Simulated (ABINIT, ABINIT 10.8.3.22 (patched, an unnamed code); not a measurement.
# SrCl2 (Fm-3m): G0W0 on several meshes in ABINIT

Aim: the GW shift of SrCl2 (Fm-3m) against the k mesh.

Main program and level: ABINIT 10.8.3.22 (patched build); PBE and many-body steps on it, plane waves.

## (1) The starting structure

It takes space group Fm-3m (No. 225, cubic). The conventional cell has a = 6.977 Å, b = 6.977 Å, c = 6.977 Å, α = 90.00°, β = 90.00°, γ = 90.00°. Nearest to Sr lie 8 Cl at 3.02 Å. Nearest to Cl lie 4 Sr at 3.02 Å. Farther neighbours and most contacts between anions are not listed.

The cell and positions come from the Crystallography Open Database and are kept as given unless a step says otherwise.

## (2) Empty states on the mesh, 2×2×2 mesh, 163 bands

This step: ABINIT 10.8.3.22 (patched build); DFT, PBE, plane waves, norm-conserving pseudopotentials.

The sums over transitions need many empty states on a uniform mesh; this step solves for them.

Input file run.abi:

```
acell 3*1.0 Angstrom
rprim 
  -0.000000000000 3.488350000000 3.488350000000
  3.488350000000 0.000000000000 3.488350000000
  3.488350000000 3.488350000000 -0.000000000000
ntypat 2
znucl 38 17
natom 3
typat 1 2 2
xred 
  0.000000000000 0.000000000000 0.000000000000
  0.250000000000 0.250000000000 0.250000000000
  0.750000000000 0.750000000000 0.750000000000
pp_dirpath "pseudos"
pseudos "Sr.upf, Cl.upf"
ecut 28
ngkpt 2 2 2
nshiftk 1
shiftk 0 0 0
kptopt 1
chksymbreak 0
iscf -2
irdden 1
istwfk *1
nband 163
nbdbuf 14
tolwfr 1e-09
nstep 60
prtvol 0
indata_prefix "in"
outdata_prefix "out"
tmpdata_prefix "tmp"
```

Run with:

```bash
$ abinit run.abi > log
```

Numbers of over 12 decimals in the logs are rounded to 6 here.

What it wrote:

```text
.Version 10.8.3.22 of ABINIT. v10.8.2 released Aug 2026.

 Symmetries : space group Fm -3 m (#225); Bravais cF (face-center cubic)
[... echo of the input left out ...]
== DATASET  1 ==================================================================
-   mpi_nproc: 1, omp_nthreads: -1 (-1 if OMP is not activated)

--- !DatasetInfo
iteration_state: {dtset: 1, }
dimensions: {natom: 3, nkpt: 3, mband: 163, nsppol: 1, nspinor: 1, nspden: 1, mpw: 4088, }
cutoff_energies: {ecut:  28.0, pawecutdg:  -1.0, }
[...]
2.64195    2.68519    2.68519    2.68519    2.77694    2.80786    2.81252    2.81252
   2.84292    2.84292    2.84292    2.91767    2.91780    2.91829    2.93530    2.93631
   2.93764    2.93837    2.94532
 prteigrs : prtvol=0 or 1, do not print more k-points.

== END DATASET(S) ==============================================================
================================================================================

 -outvars: echo values of variables after computation  --------
            nband         163
             nkpt           3
          spgroup         225
 [... the other variables as echoed above ...]

 Calculation completed.
```

Elapsed: 62 s, on 1 MPI rank of Intel Xeon Platinum 8559C (Emerald Rapids), shared host; peak memory 0.11 GiB.

This step gave:

```
gap                                                           : 5.343 eV
k of the valence top                                          : 0.5, 0.5, 0
k of the conduction bottom                                    : 0, 0, 0
least direct gap                                              : 5.512 eV
k points computed                                             : 3
lowest point of the top converged band, above the valence top : 73.8969 eV
```

On this mesh the gap is 5.343 eV.

The density comes from a self-consistent run that is not shown.

## (3) Screening, 2×2×2 mesh, 68 bands, screening to 114.3 eV

The RPA dielectric matrix is built and inverted for each q.

This step: RPA screening on PBE, plane waves, norm-conserving pseudopotentials.

run.abi: that of step 2 with these lines changed.

```diff
@@ -21,10 +21,11 @@
 chksymbreak 0
-iscf -2
-irdden 1
 istwfk *1
-nband 163
-nbdbuf 14
-tolwfr 1e-09
-nstep 60
-prtvol 0
+occopt 1
+irdwfk 1
+optdriver 3
+nband 68
+ecuteps 4.2
+inclvkb 2
+awtr 1
+symchi 1
 indata_prefix "in"
```

Run with:

```bash
$ abinit run.abi > log
```

What it wrote:

```text
.Version 10.8.3.22 of ABINIT. v10.8.2 released Aug 2026.

 Symmetries : space group Fm -3 m (#225); Bravais cF (face-center cubic)
[... echo of the input left out ...]
== DATASET  1 ==================================================================
-   mpi_nproc: 1, omp_nthreads: -1 (-1 if OMP is not activated)

--- !DatasetInfo
iteration_state: {dtset: 1, }
dimensions: {natom: 3, nkpt: 3, mband: 68, nsppol: 1, nspinor: 1, nspden: 1, mpw: 4088, }
cutoff_energies: {ecut:  28.0, pawecutdg:  -1.0, }
electrons: {nelect:   2.40000000E+01, charge:   0.00000000E+00, occopt:   1.00000000E+00, tsmear:   1.00000000E-02, }

 SCREENING: Calculation of the susceptibility and dielectric matrices

 Based on a program developped by R.W. Godby, V. Olevano, G. Onida, and L. Reining.
 Incorporated in ABINIT by V. Olevano, G.-M. Rignanese, and M. Torrent.
.Using double precision arithmetic ; gwpc =  8

[... cell and pseudopotentials left out ...]
--------------------------------------------------------------------------------

 ==== K-mesh for the wavefunctions ====
 Number of points in the irreducible wedge :     3
[... list of points left out ...]
 Together with 48 symmetry operations and time-reversal symmetry
 yields     8 points in the full Brillouin Zone.

 ==== Q-mesh for the screening function ====
 Number of points in the irreducible wedge :     3
[... list of points left out ...]
 Together with 48 symmetry operations and time-reversal symmetry
 yields     8 points in the full Brillouin Zone.

 setmesh: FFT mesh size selected  =    32x   32x   32
          total number of points  =        32768

 vcoul_init : cutoff-mode = AUXILIARY_FUNCTION
 q-points for optical limit:   1
     1)      0.000010    0.000020    0.000030

- screening: taking advantage of time-reversal symmetry
- Maximum band index for partially occupied states nbvw = 12
- Remaining bands to be divided among processors   nbcw = 56
- Number of bands treated by each node ~56

 Number of electrons calculated from density =   24.0000; Expected =   24.0000
 average of density, n =  0.041891
 r_s =    1.7862
 omega_plasma =   19.7432 [eV]

 calculating chi0 at frequencies [eV] :
  1    0.000000E+00    0.000000E+00
  2    0.000000E+00    1.974321E+01

--------------------------------------------------------------------------------
  q-point number  1        q = ( 0.000000, 0.000000, 0.000000) [r.l.u.]
--------------------------------------------------------------------------------
[... chi0 elements left out ...]
 For q-point:  0.000010 0.000020 0.000030
  dielectric constant =   2.8636
  dielectric constant without local fields =   3.3705

  Average fulfillment of the sum rule on Im[epsilon] for q-point    1 :     60.57  [%]
[... wings left out ...]
  q-point number  2        q = ( 0.500000, 0.000000, 0.000000) [r.l.u.]
--------------------------------------------------------------------------------
[... chi0 elements left out ...]
  Average fulfillment of the sum rule on Im[epsilon] for q-point    2 :     69.26  [%]

 [... 1 further q-points ...]
```

Elapsed: 7.7 s, on 1 MPI rank; peak memory 0.2 GiB.

This step gave:

```
ε∞ with local fields, on this mesh, along the program's q direction : 2.864
the same without local fields                                       : 3.370
plasma frequency                                                    : 19.74 eV
plane waves in the screening matrix                                 : 259
```

Local fields lower ε∞ by 15 %. On a Γ-centred mesh this coarse the value itself is usually too large, while a short band sum pulls it down.

## (4) 2×2×2

The self-energy is evaluated for the states that the input lists, and the levels follow from it, in one-shot runs by the linearised quasiparticle equation.

This step: G0W0 on PBE, plane waves, norm-conserving pseudopotentials.

run.abi: that of step 3 with these lines changed.

```diff
@@ -24,8 +24,17 @@
 irdwfk 1
-optdriver 3
+optdriver 4
 nband 68
+gwcalctyp 0
+ecutsigx 28
+symsigma 1
+nkptgw 2
+kptgw 
+  0.5000000000 0.5000000000 0.0000000000
+  0.0000000000 0.0000000000 0.0000000000
+bdgw 
+  10 14
+  10 15
 ecuteps 4.2
-inclvkb 2
-awtr 1
-symchi 1
+irdscr 1
+ppmodel 1
 indata_prefix "in"
```

Run with:

```bash
$ abinit run.abi > log
```

What it wrote:

```text
.Version 10.8.3.22 of ABINIT. v10.8.2 released Aug 2026.

 Symmetries : space group Fm -3 m (#225); Bravais cF (face-center cubic)
[... echo of the input left out ...]
== DATASET  1 ==================================================================
-   mpi_nproc: 1, omp_nthreads: -1 (-1 if OMP is not activated)

--- !DatasetInfo
iteration_state: {dtset: 1, }
dimensions: {natom: 3, nkpt: 3, mband: 68, nsppol: 1, nspinor: 1, nspden: 1, mpw: 4088, }
cutoff_energies: {ecut:  28.0, pawecutdg:  -1.0, }
electrons: {nelect:   2.40000000E+01, charge:   0.00000000E+00, occopt:   1.00000000E+00, tsmear:   1.00000000E-02, }

 SIGMA: Calculation of the GW corrections

 Based on a program developped by R.W. Godby, V. Olevano, G. Onida, and L. Reining.
 Incorporated in ABINIT by V. Olevano, G.-M. Rignanese, and M. Torrent.
.Using double precision arithmetic ; gwpc =  8

[... cell and pseudopotentials left out ...]
--------------------------------------------------------------------------------

 ==== K-mesh for the wavefunctions ====
 Number of points in the irreducible wedge :     3
[... list of points left out ...]
 Together with 48 symmetry operations and time-reversal symmetry
 yields     8 points in the full Brillouin Zone.

 ==== Q-mesh for screening function ====
 Number of points in the irreducible wedge :     3
[... list of points left out ...]
 Together with 48 symmetry operations and time-reversal symmetry
 yields     8 points in the full Brillouin Zone.

 vcoul_init : cutoff-mode = AUXILIARY_FUNCTION
 q-points for optical limit:   1
     1)      0.000010    0.000020    0.000030
 setmesh: FFT mesh size selected  =    45x   45x   45
          total number of points  =        91125

 Number of electrons calculated from density =   24.0000; Expected =   24.0000
 average of density, n =  0.041891
 r_s =    1.7862
 omega_plasma =   19.7432 [eV]

 === KS Band Gaps ===
  >>>> For spin  1
   Minimum direct gap =   5.5119 [eV], located at k-point      :   0.5000  0.5000  0.0000
   Fundamental gap    =   5.3429 [eV], Top of valence bands at :   0.5000  0.5000  0.0000
                                       Bottom of conduction at :   0.0000  0.0000  0.0000
 SIGMA fundamental parameters:
 PLASMON POLE MODEL  1
 number of plane-waves for SigmaX                 4015
 number of plane-waves for SigmaC and W            259
 number of plane-waves for wavefunctions          4015
 number of bands                                    68
 number of independent spin polarizations            1
 number of spinorial components                      1
 number of k-points in IBZ                           3
 number of q-points in IBZ                           3
 number of symmetry operations                      48
 number of k-points in BZ                            8
 number of q-points in BZ                            8
 number of frequencies for dSigma/dE                 9
 frequency step for dSigma/dE [eV]                0.25
 number of omega for Sigma on real axis              0
 max omega for Sigma on real axis  [eV]           0.00
 zcut for avoiding poles [eV]                     0.10

 EPSILON^-1 parameters (SCR file):
 dimension of the eps^-1 matrix on file            259
 dimension of the eps^-1 matrix used               259
 number of plane-waves for wavefunctions          4015
 number of bands                                    68
 number of q-points in IBZ                           3
 number of frequencies                               2
 number of real frequencies                          1
 number of imag frequencies                          1

 matrix elements of self-energy operator (all in [eV])

 Perturbative Calculation

--- !SelfEnergy_ee
iteration_state: {dtset: 1, }
kpoint     : [   0.500,    0.500,    0.000, ]
spin       : 1
KS_gap     :    5.512
QP_gap     :    7.830
Delta_QP_KS:    2.318
data: !SigmaeeData |
     Band     E0 <VxcDFT>   SigX SigC(E0)      Z dSigC/dE  Sig(E)    E-E0       E
       10   1.271 -14.390 -18.136   2.509   0.812  -0.232 -15.394  -1.004   0.267
       11   1.271 -14.390 -18.136   2.509   0.812  -0.232 -15.394  -1.004   0.267
       12   1.668 -14.805 -18.519   2.521   0.811  -0.232 -15.773  -0.968   0.699
       13   7.179  -8.452  -4.054  -2.836   0.864  -0.158  -7.103   1.350   8.529
       14   8.722 -11.003  -5.545  -3.057   0.855  -0.170  -8.951   2.052  10.774

--- !SelfEnergy_ee
iteration_state: {dtset: 1, }
kpoint     : [   0.000,    0.000,    0.000, ]
spin       : 1
KS_gap     :    5.677
QP_gap     :    7.662
Delta_QP_KS:    1.985
data: !SigmaeeData |
     Band     E0 <VxcDFT>   SigX SigC(E0)      Z dSigC/dE  Sig(E)    E-E0       E
       10   1.333 -14.472 -18.305   2.556   0.812  -0.232 -15.508  -1.036   0.297
       11   1.333 -14.472 -18.305   2.556   0.812  -0.232 -15.508  -1.036   0.297
       12   1.333 -14.472 -18.305   2.556   0.812  -0.232 -15.508  -1.036   0.297
       13   7.010  -7.720  -3.616  -3.005   0.864  -0.158  -6.771   0.949   7.960
       14   7.776  -9.730  -4.691  -2.946   0.860  -0.163  -7.930   1.800   9.575
       15   7.776  -9.730  -4.691  -2.946   0.860  -0.163  -7.930   1.800   9.575

== END DATASET(S) ==============================================================
================================================================================

 -outvars: echo values of variables after computation  --------
           etotal      0.0000000000E+00
            nband          68
             nkpt           3
          spgroup         225
 [... the other variables as echoed above ...]

 Calculation completed.
```

It took 9.6 s on 1 MPI rank; peak memory 0.22 GiB.

Numbers from this step:

| Property | Result |
| --- | --- |
| G0W0 gap on the points computed | 7.261 eV |
| starting gap on the mesh | 5.343 eV |
| k of the valence top | 0.5, 0.5, 0 |
| k of the conduction bottom | 0, 0, 0 |
| Z at the valence top | 0.811 |
| Z at the conduction bottom | 0.864 |
| least direct G0W0 gap on the computed points | 7.663 eV |

The gap on the mesh goes from 5.34 eV to 7.26 eV, a correction of +1.92 eV.

## (5) Empty states on the mesh, 4×4×4 mesh, 74 bands

This step: DFT, PBE, plane waves, norm-conserving pseudopotentials.

run.abi: that of step 4 with these lines changed.

```diff
@@ -16,3 +16,3 @@
 ecut 28
-ngkpt 2 2 2
+ngkpt 4 4 4
 nshiftk 1
@@ -21,20 +21,10 @@
 chksymbreak 0
+iscf -2
+irdden 1
 istwfk *1
-occopt 1
-irdwfk 1
-optdriver 4
-nband 68
-gwcalctyp 0
-ecutsigx 28
-symsigma 1
-nkptgw 2
-kptgw 
-  0.5000000000 0.5000000000 0.0000000000
-  0.0000000000 0.0000000000 0.0000000000
-bdgw 
-  10 14
-  10 15
-ecuteps 4.2
-irdscr 1
-ppmodel 1
+nband 74
+nbdbuf 6
+tolwfr 1e-09
+nstep 60
+prtvol 0
 indata_prefix "in"
```

Run with:

```bash
$ abinit run.abi > log
```

What it wrote:

```text
.Version 10.8.3.22 of ABINIT. v10.8.2 released Aug 2026.

 Symmetries : space group Fm -3 m (#225); Bravais cF (face-center cubic)
[... echo of the input left out ...]
== DATASET  1 ==================================================================
-   mpi_nproc: 1, omp_nthreads: -1 (-1 if OMP is not activated)

--- !DatasetInfo
iteration_state: {dtset: 1, }
dimensions: {natom: 3, nkpt: 8, mband: 74, nsppol: 1, nspinor: 1, nspden: 1, mpw: 4088, }
cutoff_energies: {ecut:  28.0, pawecutdg:  -1.0, }
[...]
1.21792    1.21792    1.26773    1.26773    1.31900    1.46058    1.46058    1.46058
   1.47171    1.47171    1.47171    1.57291    1.57291    1.57291    1.60301    1.60301
   1.68478    1.68535
 prteigrs : prtvol=0 or 1, do not print more k-points.

== END DATASET(S) ==============================================================
================================================================================

 -outvars: echo values of variables after computation  --------
            nband          74
             nkpt           8
          spgroup         225
 [... the other variables as echoed above ...]

 Calculation completed.
```

It took 52 s on 1 MPI rank; peak memory 0.1 GiB.

Numbers from this step:

```
gap                                                           : 5.343 eV
k of the valence top                                          : 0.5, 0.5, 0
k of the conduction bottom                                    : 0, 0, 0
least direct gap                                              : 5.512 eV
k points computed                                             : 8
lowest point of the top converged band, above the valence top : 38.28 eV
```

On this mesh the gap is 5.343 eV.

[end of part 1 of 2]

[Paths, hosts, dates, memory and timing lines, banners, echoed tables and standing remarks are left out of the program output.]

[Logs are printed without paths, hosts, clocks, repeated set-up lines and the standing remarks that a program may print on its own settings, such as how far it seeks lower states.]

[Runs of the session that timed out or met a known fault of the program may be left out.]

[Hosts, paths, dates, database ids (printed as entryN), source tags and the programs' standing remarks are cut or masked in the printed files.]

[G0W0 gaps are taken among the corrected bands and points alone; a level outside them can change the order at an edge.]

[Where the unnamed code stands beside ABINIT at settings called matched, ABINIT's density can come from a denser mesh and the files from another edition; pairs whose starting gaps differed by over 0.03 eV were left out, so agreement reads better than it is.]
